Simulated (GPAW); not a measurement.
## The (001) face of hcp Mg (7-atom slab): surface electronic structure

Aim: the bands that angle-resolved photoemission would see on the (001) face of hcp Mg (7-atom slab), and the vacuum level.

From the literature, measured:
- Work function, clean Mg(0001) work function: 3.84 eV (clean Mg surface, quoted literature value; literature value quoted for comparison; surface orientation of the measured sample not stated explicitly). Quoted in “O adsorption and incipient oxidation of the Mg(0001) surface”, 2003, arxiv:cond-mat/0307038.
- Relaxation, expansion of first interlayer distance relative to bulk spacing: 1.7 % (clean Mg(0001), quoted literature value; literature value quoted for comparison; temperature not stated). Quoted in “O adsorption and incipient oxidation of the Mg(0001) surface”, 2003, arxiv:cond-mat/0307038.

Main program and level: GPAW 26.7.0; DFT, PBEsol, PAW datasets of GPAW, plane waves, scalar-relativistic.

## 1. The structure

The cell holds 7 atoms: 7 Mg. Its edges and angles: a = 3.209 Å, b = 3.209 Å, c = 29.634 Å, α = 90.0°, β = 90.0°, γ = 60.0°. It derives from Mg. How the cell was made: stoichiometric; both faces alike; layers: 7. Regions: L1, 1 atom (1 Mg); L2, 1 atom (1 Mg); L3, 1 atom (1 Mg); mid, 1 atom (1 Mg); rest, 3 atoms (3 Mg). Vacuum lies along c.

Structure file:

```xyz
7
Lattice="3.2090 0.0000 0.0000 1.6045 2.7791 0.0000 0.0000 0.0000 29.6342" Properties=species:S:1:pos:R:3
Mg    0.0000    0.0000   22.6342
Mg    3.2090    1.8527   20.0285
Mg    0.0000    0.0000   17.4228
Mg    3.2090    1.8527   14.8171
Mg    0.0000    0.0000   12.2114
Mg    3.2090    1.8527    9.6057
Mg    0.0000    0.0000    7.0000
```

## 2. Relaxing the atoms

The cut or typed positions aren't at rest, and spectra shift with geometry, so the relaxation comes first. 3 atoms are held to stand for the bulk.

Input file run.py:

```python
import json
import numpy as np
from ase import Atoms
from ase.parallel import paropen
from gpaw import GPAW, PW, FermiDirac, Mixer, MixerDif, setup_paths
from ase.constraints import FixAtoms
from ase.optimize import BFGS

setup_paths.insert(0, '.')
atoms = Atoms(['Mg', 'Mg', 'Mg', 'Mg', 'Mg', 'Mg', 'Mg'],
              cell=[[3.209, 0.0, 0.0], [1.6045, 2.779076, 0.0], [0.0, 0.0, 29.634248]],
              scaled_positions=[[0.0, 0.0, 0.763787], [0.666667, 0.666667, 0.675858], [0.0, 0.0, 0.587929], [0.666667, 0.666667, 0.5], [0.0, 0.0, 0.412071], [0.666667, 0.666667, 0.324142], [0.0, 0.0, 0.236213]],
              pbc=(True, True, True))
params = dict(mode=PW(420),
              xc='PBEsol',
              kpts={'size': (12, 12, 1), 'gamma': True},
              occupations=FermiDirac(0.05),
              nbands=-8,
              maxiter=200,
              txt='gs.txt',
              mixer=Mixer(0.05, 8, 80))
atoms.set_constraint(FixAtoms([2, 3, 4]))
atoms.calc = calc = GPAW(**params)
opt = BFGS(atoms, trajectory='relax.traj', logfile='relax.log')
done = opt.run(fmax=0.03, steps=45)
atoms.get_potential_energy()
ef = calc.get_fermi_level()
nk, ns = len(calc.get_ibz_k_points()), calc.get_number_of_spins()
out = dict(free=atoms.get_potential_energy(force_consistent=True), ef=ef, nel=calc.get_number_of_electrons(), cell=atoms.cell[:], frac=atoms.get_scaled_positions(wrap=False),
           eig=[[calc.get_eigenvalues(k, s) for k in range(nk)] for s in range(ns)], forces=atoms.get_forces(apply_constraint=False), done=bool(done))
out['v'] = calc.get_electrostatic_potential().mean(axis=(0, 1))
with paropen('out.json', 'w') as f:
    json.dump(out, f, default=lambda a: a.tolist())
```

Launch:

```console
gpaw-setup -f PBEsol Mg > setup.log
OMP_NUM_THREADS=1 mpirun -n 2 gpaw python run.py > run.log
```

Numbers of over 12 decimals in the logs are rounded to 6 here.

The program printed:

```text
__  _  _
 | _ |_)|_||  |
 |__||  | ||/\| - 26.7.0

units:  Angstrom and eV
cores:  2
OpenMP: True

Versions:

Paths:
        _gpaw.cpython-312-x86_64-linux-gnu.so

Git-hashes:

OMP_NUM_THREADS: 1

Environment variables:
  GPAW_CPUPY:          False
  GPAW_DEBUG:          False
  GPAW_MPI_BACKEND:    cgpaw
  GPAW_MPI_OPTIONS:    None
  GPAW_NO_C_EXTENSION: False
  GPAW_NO_GPU_MPI:     False
  GPAW_TRACE:          False
  GPAW_USE_GPUS:       False

Input parameters:
  mode=PW(ecut=420.0),
  kpts=MonkhorstPack(size=(12, 12, 1), gamma=True),
  maxiter=200,
  mixer=Pulay(name='pulay', nmaxold=8, beta=0.05, weight=80, sigma=0.015, g_ss=None),
  nbands=-8,
  occupations=Occupations(name='fermi-dirac', width=0.05, fixmagmom=False),
  xc=XC(name='PBEsol')

Diagonalizing LCAO Hamiltonian
Converting LCAO to pw mode

       Mg

                 Mg

       Mg

                 Mg

       Mg

                 Mg

       Mg

Atoms  # Å, Bohr magnetons
|   | symbol |        x |        y |         z |    initial magnetic moments |
|---|--------|----------|----------|-----------|-----------------------------|
| 0 |     Mg | 0.000000 | 0.000000 | 22.634253 | ( 0.0000,  0.0000,  0.0000) |
| 1 |     Mg | 3.209002 | 1.852718 | 20.028544 | ( 0.0000,  0.0000,  0.0000) |
| 2 |     Mg | 0.000000 | 0.000000 | 17.422834 | ( 0.0000,  0.0000,  0.0000) |
| 3 |     Mg | 3.209002 | 1.852718 | 14.817124 | ( 0.0000,  0.0000,  0.0000) |
| 4 |     Mg | 0.000000 | 0.000000 | 12.211414 | ( 0.0000,  0.0000,  0.0000) |
| 5 |     Mg | 3.209002 | 1.852718 |  9.605704 | ( 0.0000,  0.0000,  0.0000) |
| 6 |     Mg | 0.000000 | 0.000000 |  6.999995 | ( 0.0000,  0.0000,  0.0000) |

Unit cell  # Å
| periodic |        x |        y |         z |   lengths |    angles |
|----------|----------|----------|-----------|-----------|-----------|
|      yes | 3.209000 | 0.000000 |  0.000000 |  3.209000 | 90.000000 |
|      yes | 1.604500 | 2.779076 |  0.000000 |  3.209000 | 90.000000 |
|      yes | 0.000000 | 0.000000 | 29.634248 | 29.634248 | 60.000004 |

Number of symmetries: 2
Symmetry operations  # r_c * U_cc + t_c -> r_c
|   | kind |            matrix            |
|---|------|------------------------------|
| 0 |  E   |  1, 0, 0,  0, 1, 0,  0, 0, 1 |
| 1 |  σ   |  1, 0, 0,  0, 1, 0,  0, 0,-1 |

BZ-sampling:
  Number of BZ points: 144
  Number of IBZ points: 74

  Monkhorst-Pack size: [12, 12, 1]
  Monkhorst-Pack shift: [0.041667, 0.041667, 0.0]

K-points  # in reciprocal-cell coordinates
|     |                                coordinates |     weight |
|-----|--------------------------------------------|------------|
|   0 | ( -0.00000000,  -0.00000000,   0.00000000) | 0.00694444 |
|   1 | ( -0.00000000,   0.08333333,   0.00000000) | 0.01388889 |
|   2 | ( -0.00000000,   0.16666667,   0.00000000) | 0.01388889 |
|   3 | ( -0.00000000,   0.25000000,   0.00000000) | 0.01388889 |
|   4 | ( -0.00000000,   0.33333333,   0.00000000) | 0.01388889 |
|   5 | ( -0.00000000,   0.41666667,   0.00000000) | 0.01388889 |
|   6 | ( -0.00000000,   0.50000000,   0.00000000) | 0.00694444 |
|   7 | (  0.08333333,  -0.41666667,   0.00000000) | 0.01388889 |
|   8 | (  0.08333333,  -0.33333333,   0.00000000) | 0.01388889 |
|   9 | (  0.08333333,  -0.25000000,   0.00000000) | 0.01388889 |
| ... |                                            |            |
|  73 | (  0.50000000,   0.50000000,   0.00000000) | 0.00694444 |

Plane wave coefficients: 5259
Cutoff: 420.0 eV

Spin-components: 1 (collinear spins)
Bands:           43
Projectors:      35
Spin-degeneracy: 2
Datatype:        complex128

  Storage: CPU
  Wave functions: 267_746_208 bytes (133_873_104 per core)
  Projectors: 130_759_776 bytes (65_379_888 per core)

Parallelization:
  kpt:    2
  domain: 1
  band:   1

Density:
  Valence electrons: 70.0
  Components: 1
  Grid points: [ 16  16 144]
  Charge: 0.0  # |e|

Potential:
  Grid points: [ 16  16 144]

species:
  Mg:
    name:    Magnesium
    Z:       12.0
    valence: 10
    core:    2
    charge:  0.0  # [|e|]
    compensation charges:
      type: gauss
      rc: 0.33  # [Å]
      lmax: 2
    cutoffs:
      filter: 1.86  # [Å]
      core: 0.54  # [Å]
    projectors
    | kind |    occ | energy [eV] | rcut [Å] |
    |------|--------|-------------|----------|
    |   2s |  2.000 |     -79.588 |    1.090 |
    |   3s |  2.000 |      -4.679 |    1.090 |
    |   2p |  6.000 |     -46.550 |    1.085 |
    |   3p |  0.000 |      -1.306 |    1.085 |
    |    d |        |       0.000 |    1.037 |

    Using partial waves for Mg as LCAO basis

Reference energy: -38063.797320  # eV

eigensolver:
  PPCG
  Converge bands: occupied
  niter=2

density mixing:
  Pulay-Mixer
  Linear mixing parameters: 0.05
  Old densities: 8
  Fourier metric: weight=80, sigma=0.015

occupation numbers:
  Fermi-Dirac:
    width: 0.0500  # eV

poisson solver:
  ecut: 3360.0  # eV

xc functional:
  name: PBEsol with 2 nearest neighbor stencil

Initialization done in: 7.968 s

convergence criteria:
- Maximum [total energy] change in last 3 cyles: 0.0005 eV / valence electron
- Maximum integral of absolute [dens]ity change: 0.0001 electrons / valence electron
- Maximum integral of absolute [eigenst]ate change: 4e-08 eV^2 / valence electron
maximum number of iterations: 200

SCF iterations
|iter     |     time |      energy | eigst |  dens |
|---------|----------|-------------|-------|-------|
|iter:   1|          |  -11.996335 | +0.08 |       |
|iter:   2|          |  -11.977449 | -1.53 | -1.52 |
|iter:   3|          |  -11.952670 | -2.49 | -1.56 |
|iter:   4|          |  -11.914274 | -2.55 | -1.58 |
|iter:   5|          |  -11.892080 | -2.49 | -1.67 |
|iter:   6|          |  -11.908413c| -2.40 | -1.91 |
|iter:   7|          |  -11.888424c| -2.97 | -2.22 |
|iter:   8|          |  -11.887417c| -4.03 | -2.62 |
|iter:   9|          |  -11.885409c| -4.00 | -2.72 |
|iter:  10|          |  -11.885376c| -4.65 | -3.36 |
|iter:  11|          |  -11.885305c| -5.14 | -3.45 |
|iter:  12|          |  -11.885305c| -6.13 | -4.16c|
|iter:  13|          |  -11.885310c| -6.67 | -4.20c|
|iter:  14|          |  -11.885309c| -7.07 | -4.51c|
|iter:  15|          |  -11.885309c| -7.59c| -4.99c|

Converged in 15 steps
SCF loop duration: 163.258 s (10.884 s/step)
Energy contributions relative to reference atoms: (reference = -38063.797320)

Energy contributions:
  Kinetic:         -12.658683
  Coulomb:          20.174281
  Zero:             -0.276767
  External:          0.000000
  Xc:              -19.107783
  Entropy:          -0.032716
  Spinorbit:         0.000000
[...]
maximum number of iterations: 200

SCF iterations
|iter     |     time |      energy | eigst |  dens |
|---------|----------|-------------|-------|-------|
|iter:   1|          |  -11.918866c| -3.48 |       |
[...]
|iter:   8|          |  -11.892290c| -6.84 | -4.25c|
|iter:   9|          |  -11.892292c| -7.40 | -4.47c|
|iter:  10|          |  -11.892288c| -7.75c| -4.72c|

Converged in 10 steps
SCF loop duration: 96.920 s (9.692 s/step)
Energy contributions relative to reference atoms: (reference = -38063.797320)

Energy contributions:
  Kinetic:         -11.996009
  Coulomb:          19.701005
  Zero:             -0.277059
  External:          0.000000
  Xc:              -19.304589
  Entropy:          -0.031273
  Spinorbit:         0.000000
  ----------------------------
  Free energy:     -11.907925
  Extrapolated:    -11.892288

dipole moment: (-22.943791, -13.246607, 0.000528)  # |e|*Ang

Fermi level: 0.719
Eigenvalues  # (at kpt = [-0.000, -0.000, 0.000])
| band index |      eig [eV] | occ [0-2] |
|------------|---------------|-----------|
[...]
|        ... |               |           |
[...]
No gap
No difference between direct/indirect transitions

Forces  # eV/Ang
|        x |        y |        z |
|----------|----------|----------|
[...]
Force computation time: 0.967  # s

[...]
Mg

Atoms  # Å, Bohr magnetons
|   | symbol |         x |        y |         z |    initial magnetic moments |
|---|--------|-----------|----------|-----------|-----------------------------|
[...]
| 6 |     Mg | -0.000000 | 0.000000 |  7.053960 | ( 0.0000,  0.0000,  0.0000) |

Unit cell  # Å
| periodic |        x |        y |         z |   lengths |    angles |
|----------|----------|----------|-----------|-----------|-----------|
|      yes | 3.209000 | 0.000000 |  0.000000 |  3.209000 | 90.000000 |
|      yes | 1.604500 | 2.779076 |  0.000000 |  3.209000 | 90.000000 |
|      yes | 0.000000 | 0.000000 | 29.634248 | 29.634248 | 60.000004 |

Initialization done in: 1.646 s

convergence criteria:
- Maximum [total energy] change in last 3 cyles: 0.0005 eV / valence electron
- Maximum integral of absolute [dens]ity change: 0.0001 electrons / valence electron
- Maximum integral of absolute [eigenst]ate change: 4e-08 eV^2 / valence electron
maximum number of iterations: 200

SCF iterations
|iter     |     time |      energy | eigst |  dens |
|---------|----------|-------------|-------|-------|
|iter:   1|          |  -11.920959c| -3.34 |       |
[...]
|iter:   8|          |  -11.892801c| -6.53 | -3.93 |
|iter:   9|          |  -11.892798c| -6.74 | -4.33c|
|iter:  10|          |  -11.892797c| -7.73c| -4.88c|

Converged in 10 steps
SCF loop duration: 94.704 s (9.470 s/step)
Energy contributions relative to reference atoms: (reference = -38063.797320)

Energy contributions:
  Kinetic:         -11.985821
  Coulomb:          19.693362
  Zero:             -0.277044
  External:          0.000000
  Xc:              -19.307607
  Entropy:          -0.031375
  Spinorbit:         0.000000
  ----------------------------
  Free energy:     -11.908484
  Extrapolated:    -11.892797

dipole moment: (-4.456967, -13.246726, 0.000091)  # |e|*Ang

Fermi level: 0.719
Eigenvalues  # (at kpt = [-0.000, -0.000, 0.000])
| band index |      eig [eV] | occ [0-2] |
|------------|---------------|-----------|
[...]
|        ... |               |           |
[...]
No gap
No difference between direct/indirect transitions

Forces  # eV/Ang
|        x |        y |        z |
|----------|----------|----------|
[...]
| -0.00000 | -0.00000 |  0.04689 |  # Mg   6

Force computation time: 0.931  # s

       Mg

                 Mg

       Mg

                 Mg

       Mg

                 Mg

       Mg

Atoms  # Å, Bohr magnetons
|   | symbol |         x |         y |         z |    initial magnetic moments |
|---|--------|-----------|-----------|-----------|-----------------------------|
| 0 |     Mg | -0.000001 | -0.000000 | 22.568254 | ( 0.0000,  0.0000,  0.0000) |
| 1 |     Mg |  3.208991 |  1.852712 | 19.974589 | ( 0.0000,  0.0000,  0.0000) |
| 2 |     Mg |  0.000000 |  0.000000 | 17.422834 | ( 0.0000,  0.0000,  0.0000) |
| 3 |     Mg |  3.209002 |  1.852718 | 14.817124 | ( 0.0000,  0.0000,  0.0000) |
| 4 |     Mg |  0.000000 |  0.000000 | 12.211414 | ( 0.0000,  0.0000,  0.0000) |
| 5 |     Mg |  3.208991 |  1.852712 |  9.659659 | ( 0.0000,  0.0000,  0.0000) |
| 6 |     Mg | -0.000001 | -0.000000 |  7.065994 | ( 0.0000,  0.0000,  0.0000) |

Unit cell  # Å
| periodic |        x |        y |         z |   lengths |    angles |
|----------|----------|----------|-----------|-----------|-----------|
|      yes | 3.209000 | 0.000000 |  0.000000 |  3.209000 | 90.000000 |
|      yes | 1.604500 | 2.779076 |  0.000000 |  3.209000 | 90.000000 |
|      yes | 0.000000 | 0.000000 | 29.634248 | 29.634248 | 60.000004 |

Initialization done in: 1.519 s

convergence criteria:
- Maximum [total energy] change in last 3 cyles: 0.0005 eV / valence electron
- Maximum integral of absolute [dens]ity change: 0.0001 electrons / valence electron
- Maximum integral of absolute [eigenst]ate change: 4e-08 eV^2 / valence electron
maximum number of iterations: 200

SCF iterations
|iter     |     time |      energy | eigst |  dens |
|---------|----------|-------------|-------|-------|
|iter:   1|          |  -11.908478c| -2.57 |       |
|iter:   2|          |  -11.900539c| -3.60 | -2.38 |
|iter:   3|          |  -11.896309c| -3.61 | -2.61 |
|iter:   4|          |  -11.895242c| -4.24 | -2.82 |
|iter:   5|          |  -11.894175c| -4.02 | -2.97 |
|iter:   6|          |  -11.893999c| -4.80 | -3.45 |
|iter:   7|          |  -11.893800c| -4.95 | -3.44 |
|iter:   8|          |  -11.893772c| -5.62 | -3.82 |
|iter:   9|          |  -11.893783c| -6.32 | -4.07c|
|iter:  10|          |  -11.893789c| -7.00 | -4.59c|
|iter:  11|          |  -11.893786c| -7.64c| -4.80c|

Converged in 11 steps
SCF loop duration: 100.518 s (9.138 s/step)
Energy contributions relative to reference atoms: (reference = -38063.797320)

Energy contributions:
  Kinetic:         -11.846192
  Coulomb:          19.594777
  Zero:             -0.277093
  External:          0.000000
  Xc:              -19.349582
  Entropy:          -0.031393
  Spinorbit:         0.000000
  ----------------------------
  Free energy:     -11.909482
  Extrapolated:    -11.893786

dipole moment: (4.785171, 2.762720, -0.000500)  # |e|*Ang

Fermi level: 0.716
Eigenvalues  # (at kpt = [-0.000, -0.000, 0.000])
| band index |      eig [eV] | occ [0-2] |
|------------|---------------|-----------|
[...]
|        ... |               |           |
[...]
|         35 |        -0.480 |     2.000 |
|         36 |         1.048 |     0.003 |
|         37 |         2.406 |     0.000 |
|         38 |         3.502 |     0.000 |
|         39 |         4.449 |     0.000 |
|         40 |         4.589 |     0.000 |
|         41 |         6.178 |     0.000 |
|         42 |         6.219 |     0.000 |

No gap
No difference between direct/indirect transitions

Forces  # eV/Ang
|        x |        y |        z |
|----------|----------|----------|
| -0.00000 | -0.00000 | -0.02569 |  # Mg   0
| -0.00000 | -0.00000 |  0.00013 |  # Mg   1
| -0.00000 | -0.00000 | -0.07581 |  # Mg   2
| -0.00001 | -0.00000 |  0.00000 |  # Mg   3
| -0.00000 | -0.00000 |  0.07581 |  # Mg   4
| -0.00000 | -0.00000 | -0.00013 |  # Mg   5
| -0.00000 | -0.00000 |  0.02569 |  # Mg   6

Force computation time: 0.889  # s

timing:  # [seconds]
  Total:  853.603  # ━━━━━━━━━━━━━━━━━━━━━━━━━━━━━━━━━━━━━━━━━━━━━━━━━━━━━━━━
  Init:     7.525  # ╸
  SCF:    826.155  # ━━━━━━━━━━━━━━━━━━━━━━━━━━━━━━━━━━━━━━━━━━━━━━━━━━━━━━
  Forces:   7.847  # ╸
  Move:    11.195  # ╸

Max RSS: 400.781  # MiB
```

Wall time 14 min (2 MPI ranks of Intel Xeon at 2.80GHz (Skylake/Cascade Lake), shared host); 28 min of CPU time.

Relaxation path:

| step | energy less that of the first step (eV) | largest force (eV/Å) |
| --- | --- | --- |
| 1 | 0.0000 | 0.0578 |
| 2 | -0.0002 | 0.0550 |
| 3 | -0.0036 | 0.0486 |
| 4 | -0.0068 | 0.0575 |
| 5 | -0.0070 | 0.0563 |
| 6 | -0.0075 | 0.0469 |
| 7 | -0.0085 | 0.0257 |

The atoms that moved most (Å):

| atom | dx | dy | dz | length |
| --- | --- | --- | --- | --- |
| Mg1 | 0.000 | 0.000 | -0.066 | 0.066 |
| Mg7 | 0.000 | 0.000 | 0.066 | 0.066 |
| Mg2 | 0.000 | 0.000 | -0.054 | 0.054 |
| Mg6 | 0.000 | 0.000 | 0.054 | 0.054 |

The relaxed structure:

```xyz
7
Lattice="3.2090 0.0000 0.0000 1.6045 2.7791 0.0000 0.0000 0.0000 29.6342" Properties=species:S:1:pos:R:3
Mg    0.0000    0.0000   22.5683
Mg    3.2090    1.8527   19.9746
Mg    0.0000    0.0000   17.4228
Mg    3.2090    1.8527   14.8171
Mg    0.0000    0.0000   12.2114
Mg    3.2090    1.8527    9.6597
Mg    0.0000    0.0000    7.0660
```

This step gave:

```yaml
free_energy: -11.91 eV
fermi_energy: 0.7161 eV
work_function_upper_face: 3.739 eV
work_function_lower_face: 3.739 eV
```

The relaxation ends 1.2 meV an atom lower, with a reported largest force of 0.026 eV/Å.

[end of part 1 of 2]

[Logs are printed without paths, hosts, clocks, repeated set-up lines and the standing remarks that a program may print on its own settings, such as how far it seeks lower states.]

[Hosts, paths, dates, database ids (printed as entryN), source tags and the programs' standing remarks are cut or masked in the printed files.]

[Maps of the electrostatic potential energy from the unnamed code leave out the sawtooth potential of an applied field or a dipole correction, so their vacuum need not be flat; work functions include it.]
